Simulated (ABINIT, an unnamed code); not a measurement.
An input for ABINIT 10.8.3 (K2PtC2 (P-3m1)):

```
acell 3*1.0 Angstrom
rprim 
  5.138339320813 -0.000000000003 0.000000000000
  -2.569169660404 4.449932385090 0.000000000000
  0.000000000000 0.000000000000 5.194543300000
ntypat 3
znucl 19 78 6
natom 5
typat 1 1 2 3 3
xred 
  0.333333333333 0.666666666667 0.778237730000
  0.666666666667 0.333333333333 0.221762270000
  0.000000000000 0.000000000000 0.500000000000
  0.000000000000 0.000000000000 0.877886530000
  0.000000000000 0.000000000000 0.122113470000
pp_dirpath "pseudos"
pseudos "K.upf, Pt.upf, C.upf"
ecut 37
ngkpt 3 3 4
nshiftk 1
shiftk 0.11 0.21 0.31
kptopt 3
chksymbreak 0
iscf -2
irdden 1
istwfk *1
nband 39
nbdbuf 4
tolwfr 1e-09
nstep 60
prtvol 0
indata_prefix "in"
outdata_prefix "out"
tmpdata_prefix "tmp"
```

```sh
OMP_NUM_THREADS=1 mpirun -n 4 abinit run.abi > log
```

Question: How long will it take on 4 MPI ranks of Arm Neoverse V2, shared host, and how much memory?

It took 90 s; on shared hardware allow 45 s to 3 min. Peak host memory was 0.49 GiB.

[Paths, hosts, dates, memory and timing lines, banners, echoed tables and standing remarks are left out of the program output.]

[Logs are printed without paths, hosts, clocks, repeated set-up lines and the standing remarks that a program may print on its own settings, such as how far it seeks lower states.]

[Runs of the session that timed out or met a known fault of the program may be left out.]

[Hosts, paths, dates, database ids (printed as entryN), source tags and the programs' standing remarks are cut or masked in the printed files.]

[G0W0 gaps are taken among the corrected bands and points alone; a level outside them can change the order at an edge.]

[Where the unnamed code stands beside ABINIT at settings called matched, ABINIT's density can come from a denser mesh and the files from another edition; pairs whose starting gaps differed by over 0.03 eV were left out, so agreement reads better than it is.]
